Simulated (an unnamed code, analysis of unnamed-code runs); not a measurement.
# Charge state 0 of V_O in YPO4 (I4_1/amd)

Wanted: the geometry of V_O at charge 0 in YPO4 (I4_1/amd), and the states that it brings. We take a cell of 96 host atoms with 1 O taken out.

Main program and level: unnamed code; plane-wave PAW DFT, LDA; relaxation and single points of a defect supercell.

**1. Starting point**

The cell holds 95 atoms: 16 Y, 16 P and 63 O. Cell: a = 11.329 Å, b = 11.329 Å, c = 11.329 Å, α = 106.1°, β = 106.1°, γ = 116.5°. It derives from YPO4 (space group I4_1/amd). Nearest the centre at fractional (0.544, 0.383, 0.338): P51 at 1.54 Å, Y84 at 2.27 Å, Y2 at 2.35 Å, O54 at 2.40 Å, O57 at 2.56 Å, O58 at 2.56 Å, O9 at 2.74 Å, O53 at 2.92 Å.

Known beforehand: the electronic dielectric constant, (3.21, 3.21, 3.63), and the static one, (8.66, 8.66, 9.87), from a response run on this crystal (DFPT, PBEsol) at that run's own cell.

The cell's shortest repeat is 11.3 Å.

**2. Relaxation, LDA**

Each atom starts 0.03 Å or so off its site in a random direction: a symmetric start keeps its symmetry, and would miss off-centre moves and Jahn–Teller distortions. Forces are taken at the zone centre alone.

Input file q0.relax_smeared/input.yaml:

```yaml
crystal:
  lattice:
    - [-3.40600161, 3.40600161, 2.98066011]
    - [3.40600161, -3.40600161, 2.98066011]
    - [3.40600161, 3.40600161, -2.98066011]
  atoms:
    - { symbol: "Y", position: [0.0, 0.0, 0.0] }
    - { symbol: "Y", position: [0.75, 0.25, 0.5] }
    - { symbol: P, position: [0.25, 0.75, 0.5] }
    - { symbol: P, position: [0.5, 0.5, 0.0] }
    - { symbol: O, position: [0.16269246, 0.33892027, 0.82377219] }
    - { symbol: O, position: [0.08892027, 0.76514807, 0.67622781] }
    - { symbol: O, position: [0.08892027, 0.41269246, 0.32377219] }
    - { symbol: O, position: [0.51514807, 0.33892027, 0.17622781] }
    - { symbol: O, position: [0.66107973, 0.48485193, 0.82377219] }
    - { symbol: O, position: [0.58730754, 0.91107973, 0.67622781] }
    - { symbol: O, position: [0.23485193, 0.91107973, 0.32377219] }
    - { symbol: O, position: [0.66107973, 0.83730754, 0.17622781] }
  supercell: [2, 2, 2]
  defects: [{ vacancy: 53 }]
basis:
  ecutwfc: 420
  xc_grid: 2
hamiltonian:
  xc: lda
kpoints:
  mp_grid: { grid: [1, 1, 1] }
scf:
  occupations: { method: fermi_dirac, width: 0.01 }
  max_iter: 100
output:
  forces: true
  charged_corrections: { epsilon: [3.21, 3.21, 3.63], static_epsilon: [8.66, 8.66, 9.87] }
relax:
  f_tol: 0.01
  max_steps: 80
  random_displacement: { amplitude: 0.03, seed: 8 }
checkpoint:
  write: "../q0.relax_smeared.run"
  compress: false
  write_wavefunctions: true
  write_every: 100000
```

Started as:

```
> dft run input.yaml --threads 4 --pin off --max-ram 7536MiB --backend cpu --events-out ev --progress --plain --runs-dir out
```

Numbers of over 12 decimals in the logs are rounded to 6 here.

The program printed:

```text
[... repeated set-up lines and file paths are left out, and long positions are rounded to six places ...]
Engine: dft, x86_64-unknown-linux-gnu
Pseudopotentials: kind: paw
Pseudopotential: Y, paw, valence charge 11, recommended cutoff 420 eV (normal), Y.paw
Pseudopotential: P, paw, valence charge 5, recommended cutoff 420 eV (normal), P.paw
Pseudopotential: O, paw, valence charge 6, recommended cutoff 420 eV (normal), O.paw
Functional definition: SPW92
  exchange = slater_x
  correlation = pw_c
Crystal: 95 atoms, lattice volume = 1106.502 Å³
Basis set: ecut = 420 eV, 21583 PW (Γ), exchange–correlation on 160×160×160 points (8 copies of the dense FFT grid, shifted against one another)
Bands: 412, of which v1, the nominal top of the filled ones, is band 317 counted from 1 (316 counted from 0)
Symmetry: 1 space group operations
k-points: 1
Non-local potential: Y, projectors of the file, l = 0: 3, l = 1: 2, l = 2: 2, l = 3: 1
Non-local potential: P, projectors of the file, l = 0: 2, l = 1: 2, l = 2: 2
Non-local potential: O, projectors of the file, l = 0: 2, l = 1: 2, l = 2: 1
PAW form: soft (Blöchl's): semilocal exchange-correlation on the pseudo side does not see the compensation charge
PAW frozen core: Y, regenerated for the run's functional, and the local potential with it (the file was generated under x = pbe(κ = 0.804, μ = 0.219515), c = pbe(β = 0.066725))
PAW frozen core: P, regenerated for the run's functional, and the local potential with it (the file was generated under x = pbe(κ = 0.804, μ = 0.219515), c = pbe(β = 0.066725))
PAW frozen core: O, regenerated for the run's functional, and the local potential with it (the file was generated under x = pbe(κ = 0.804, μ = 0.219515), c = pbe(β = 0.066725))
PAW one-centre angular grid: Y, 590 points (default); XC on 64 Gauss nodes
PAW one-centre angular grid: P, 110 points (default); XC on 64 Gauss nodes
PAW one-centre angular grid: O, 110 points (default); XC on 64 Gauss nodes
Initial density: superposition of atomic densities (neutral atoms: chi_scale 0, normalization atom), corrected by the library's trained network
Initial wavefunctions: pseudopotential atomic-orbital guess
Functional: x = slater, c = lda
SCF iter   1: F=—  HF=-106663.591893 eV  |F-HF|=—  |Δ(HF+E_count)|=         —  Δρ=1.55e-2  dr2=2.36e0  ethr=1.77e-3  ⟨swp⟩=6.0  Hψ=1881  notcnv=0  defer=61
preconditioner: auto → Resta (q_TF=auto, 2.486 Å⁻¹)  ε∞=3.7  [insulator: Δε(μ)=3.871 eV  Ē_g=16.615 eV  σ=0.010 eV  W_gap=1.00  n_scr=296 (ndim 8)  ℏωp=27.4 eV  f_vac=0.031  D(μ)=0.00/eV (n_scr^D=0)  ε∞_Penn≈3.7]
SCF iter   2: F=—  HF=-106662.960301 eV  |F-HF|=—  |Δ(HF+E_count)|=   6.32e-1  Δρ=4.19e-3  dr2=1.05e-1  ethr=3.72e-4  ⟨swp⟩=3.0  Hψ=671  notcnv=0  defer=90
SCF iter   3: F=—  HF=-106662.939049 eV  |F-HF|=—  |Δ(HF+E_count)|=   2.13e-2  Δρ=2.11e-3  dr2=3.73e-2  ethr=1.65e-5  ⟨swp⟩=3.0  Hψ=458  notcnv=0  defer=90
SCF iter   4: F=—  HF=-106662.928556 eV  |F-HF|=—  |Δ(HF+E_count)|=   1.05e-2  Δρ=3.45e-4  dr2=1.29e-3  ethr=5.89e-6  ⟨swp⟩=4.0  Hψ=511  notcnv=0  defer=90
SCF iter   5: F=—  HF=-106662.929719 eV  |F-HF|=—  |Δ(HF+E_count)|=   1.16e-3  Δρ=2.37e-4  dr2=4.93e-4  ethr=2.03e-7  ⟨swp⟩=3.0  Hψ=713  notcnv=0  defer=90
SCF iter   6: F=—  HF=-106662.929619 eV  |F-HF|=—  |Δ(HF+E_count)|=   9.97e-5  Δρ=3.56e-5  dr2=1.61e-5  ethr=7.78e-8  ⟨swp⟩=2.0  Hψ=560  notcnv=0  defer=90
SCF iter   7: F=-106662.929619 eV  HF=-106662.929620 eV  |F-HF|=1.04e-6  |Δ(HF+E_count)|=   8.74e-7  Δρ=1.49e-5  dr2=2.05e-6  ethr=3.94e-10  ⟨swp⟩=6.0  Hψ=1369  notcnv=0
SCF 1 converged in 7 iterations: F = -106662.929619 eV  dr2 = 2.05e-6
  greatest PAW one-centre occupation: 0.993 electrons in one spin orbital (limit 2), on the Y atom at site 0 (counted from 0), in its partial waves of l = 0
relax step   1: F+E_penalty+E_count = -106662.92961924 eV  Δ(F+E_penalty+E_count) = +0.000e0 eV  max|allowed force component| = 3.022e0 eV/Å  Δτ_max = 0.0000 Å  (7 SCF iters, dr2 threshold 2.50e-6 eV, accepted)
[... the SCF cycles and remarks between the steps are left out from here to the last step ...]
relax step   2: F+E_penalty+E_count = -106664.03721420 eV  Δ(F+E_penalty+E_count) = -1.108e0 eV  max|allowed force component| = 1.718e0 eV/Å  Δτ_max = 0.1640 Å  (6 SCF iters, dr2 threshold 1.00e-4 eV, accepted)
relax step   3: F+E_penalty+E_count = -106664.52169600 eV  Δ(F+E_penalty+E_count) = -4.845e-1 eV  max|allowed force component| = 6.398e-1 eV/Å  Δτ_max = 0.1823 Å  (6 SCF iters, dr2 threshold 1.00e-4 eV, accepted)
relax step   4: F+E_penalty+E_count = -106664.57734617 eV  Δ(F+E_penalty+E_count) = -5.565e-2 eV  max|allowed force component| = 7.326e-2 eV/Å  Δτ_max = 0.0969 Å  (5 SCF iters, dr2 threshold 5.67e-5 eV, accepted)
relax step   5: F+E_penalty+E_count = -106664.57971514 eV  Δ(F+E_penalty+E_count) = -2.369e-3 eV  max|allowed force component| = 4.829e-2 eV/Å  Δτ_max = 0.0129 Å  (6 SCF iters, dr2 threshold 3.35e-7 eV, accepted)
relax step   6: F+E_penalty+E_count = -106664.58009452 eV  Δ(F+E_penalty+E_count) = -3.794e-4 eV  max|allowed force component| = 1.113e-2 eV/Å  Δτ_max = 0.0052 Å  (5 SCF iters, dr2 threshold 1.46e-7 eV, accepted)
SCF iter   1: F=—  HF=-106664.578841 eV  |F-HF|=—  |Δ(HF+E_count)|=         —  Δρ=6.28e-5  dr2=2.40e-5  ethr=3.35e-8  ⟨swp⟩=5.0  Hψ=1165  notcnv=0  defer=88
SCF iter   2: F=—  HF=-106664.580121 eV  |F-HF|=—  |Δ(HF+E_count)|=   1.28e-3  Δρ=3.30e-5  dr2=6.14e-6  ethr=3.78e-9  ⟨swp⟩=2.0  Hψ=649  notcnv=0  defer=88
SCF iter   3: F=—  HF=-106664.580120 eV  |F-HF|=—  |Δ(HF+E_count)|=   1.46e-6  Δρ=1.14e-5  dr2=1.11e-6  ethr=9.68e-10  ⟨swp⟩=2.0  Hψ=625  notcnv=0  defer=88
SCF iter   4: F=-106664.580119 eV  HF=-106664.580119 eV  |F-HF|=1.01e-8  |Δ(HF+E_count)|=   2.70e-7  Δρ=2.08e-6  dr2=3.87e-8  ethr=1.58e-11  ⟨swp⟩=3.0  Hψ=1457  notcnv=0
SCF 7 converged in 4 iterations: F = -106664.580119 eV  dr2 = 3.87e-8
relax step   7: F+E_penalty+E_count = -106664.58011925 eV  Δ(F+E_penalty+E_count) = -2.474e-5 eV  max|allowed force component| = 3.354e-3 eV/Å  Δτ_max = 0.0013 Å  (4 SCF iters, accepted)
NSCF: frozen V_eff on 1 k-points
the band table was solved once a step of the walk had ended and its energy, with any forces and stress, was formed, with the checks that follow a solve (1718 applications of the Hamiltonian). They found nothing against the state; [...]
SCF converged after 4 iterations
Free energy (F): -106664.580119 eV
Harris-Foulkes:  -106664.580119 eV  (|F-HF|=1.01e-8)
Internal energy: -106664.580119 eV  (E = F + TS)
E sigma→0 (E₀):  -106664.580119 eV
Fermi energy:    10.271853 eV
--- Per-component energies (eV) ---
  E_band       = -2291.479715
  E_kinetic    = 17333.718626
  E_local      = -33397.025259  (includes V_loc(G=0)·N_el)
  E_nonlocal   = 4520.773269
  E_hartree    = 11395.735803
  E_xc         = -8378.486604
  E_vxc        = -10136.115332  (∫ρ·V_xc dr)
  E_paw        = -61540.517338  (= ΣΔE_a)
  E_vpaw       = -3404.466514  (= ΣTr[D̂ρ^β])
  E_aug_tail   = 0.162270  (compensation charges beyond the density's cutoff)
  E_ewald      = -36612.197936
  E_core_change = 13.257050  (= ΣΔE_core)
  E_smearing   = -0.000000  (= −TS)
  E_closure    = 0.000000  (closes the sum)
  Σ components = -106664.580119   (vs F -106664.580119, Δ=0.00e0)
--- Forces (eV/Å), atoms counted from 1 ---
  atom   1  Y      0.00029829    -0.00058574    -0.00026662
  atom   2  Y     -0.00160478    -0.00003903    -0.00158484
  [... 6 atoms left out ...]
  atom   9  O     -0.00059352     0.00040934    -0.00135974
  [... 41 atoms left out ...]
  atom  51  P      0.00300689    -0.00074261     0.00335474
  [... 1 atom left out ...]
  atom  53  O      0.00047091    -0.00121629    -0.00057911
  atom  54  O      0.00007468     0.00020076    -0.00081828
  [... 2 atoms left out ...]
  atom  57  O     -0.00071764     0.00117671    -0.00051702
  atom  58  O     -0.00061398    -0.00086072    -0.00013553
  [... 17 atoms left out ...]
  atom  76  O      0.00002161    -0.00005140     0.00056810
  [... 7 atoms left out ...]
  atom  84  Y     -0.00248727     0.00003340     0.00012882
  [... 6 atoms left out ...]
  atom  91  O     -0.00002076    -0.00019356     0.00046081
  [... 4 atoms left out ...]
  max |Σ_I F_I| component: 6.12e-5 eV/Å
--- Band table (eV) ---
  k-point 0: bands = ["-32.9201", "-32.6734", "-32.6521", "-32.6354", [... 404 left out ...] "16.5235", "16.5843", "16.6079", "16.6825"]
--- Relaxed structure (7 steps of the walk, 7 accepted, 0 SCFs on fresh bases) ---
  F+E_penalty+E_count = -106664.58011925 eV   max|allowed force component| = 3.354e-3 eV/Å
  atoms:
    - { symbol: Y, position: [-1.0522375950360502e-5, 4.759113182834274e-5, 0.000488] }
    - { symbol: Y, position: [0.374000, 0.120863, 0.246956] }
    [... 6 atoms left out ...]
    - { symbol: O, position: [0.335608, 0.246036, 0.410507] }
    [... 41 atoms left out ...]
    - { symbol: P, position: [0.618250, 0.379684, 0.261536] }
    [... 1 atom left out ...]
    - { symbol: O, position: [0.581294, 0.172765, 0.413716] }
    - { symbol: O, position: [0.542622, 0.208109, 0.165578] }
    [... 2 atoms left out ...]
    - { symbol: O, position: [0.792928, 0.455997, 0.339357] }
    - { symbol: O, position: [0.616728, 0.455995, 0.163170] }
    [... 17 atoms left out ...]
    - { symbol: O, position: [0.580671, 0.665230, 0.409379] }
    [... 7 atoms left out ...]
    - { symbol: Y, position: [0.500940, 0.502968, 0.502118] }
    [... 6 atoms left out ...]
    - { symbol: O, position: [0.755948, 0.665235, 0.584656] }
    [... 4 atoms left out ...]
```

Run time: 88 s. Hardware: 4 threads of Intel Xeon Platinum 8259CL at 2.50GHz (Skylake/Cascade Lake), shared host; peak memory 1.7 GiB.

Relaxation path:

| step | energy less that of the first step (eV) | largest force component (eV/Å) |
| --- | --- | --- |
| 1 | 0.0000 | 3.0223 |
| 2 | -1.1076 | 1.7184 |
| 3 | -1.5921 | 0.6398 |
| 4 | -1.6477 | 0.0733 |
| 5 | -1.6501 | 0.0483 |
| 6 | -1.6505 | 0.0111 |
| 7 | -1.6505 | 0.0034 |

The atoms that moved most (Å, from the sites as typed, ahead of the random displacement, the mean shift of all atoms taken out):

| atom | dx | dy | dz | length |
| --- | --- | --- | --- | --- |
| P51 | 0.159 | 0.000 | -0.081 | 0.179 |
| O9 | -0.016 | 0.000 | 0.060 | 0.062 |
| O54 | 0.053 | 0.000 | -0.023 | 0.057 |
| O5 | -0.039 | 0.001 | 0.027 | 0.048 |
| O20 | -0.039 | -0.001 | 0.028 | 0.048 |
| Y73 | -0.015 | 0.000 | -0.044 | 0.046 |
| O76 | -0.038 | 0.007 | -0.015 | 0.042 |
| O91 | -0.038 | -0.006 | -0.015 | 0.042 |

The largest force component ends at 0.0034 eV/Å, within the tolerance of 0.01 eV/Å. The energy fell by 1.65 eV, counted from the randomly displaced start.

The atoms nearest to the centre after the run:

| atom | distance (Å) |
| --- | --- |
| P51 | 1.365 |
| Y84 | 2.293 |
| O54 | 2.351 |
| Y2 | 2.383 |
| O58 | 2.548 |
| O57 | 2.549 |
| O9 | 2.679 |
| O76 | 2.879 |
| O91 | 2.879 |
| O8 | 2.892 |
| O53 | 2.893 |

[end of part 1 of 2]

[Logs are printed without paths, hosts, clocks, repeated set-up lines and the standing remarks that a program may print on its own settings, such as how far it seeks lower states.]

[Hosts, paths, dates, database ids (printed as entryN), source tags and the programs' standing remarks are cut or masked in the printed files.]

[A defect's name tells the site on which it was built; relaxed atoms can leave that site.]

[For some hosts the program warned that the k-mesh of the response run may be too coarse for force constants and the static dielectric constant; such warnings are not shown here.]
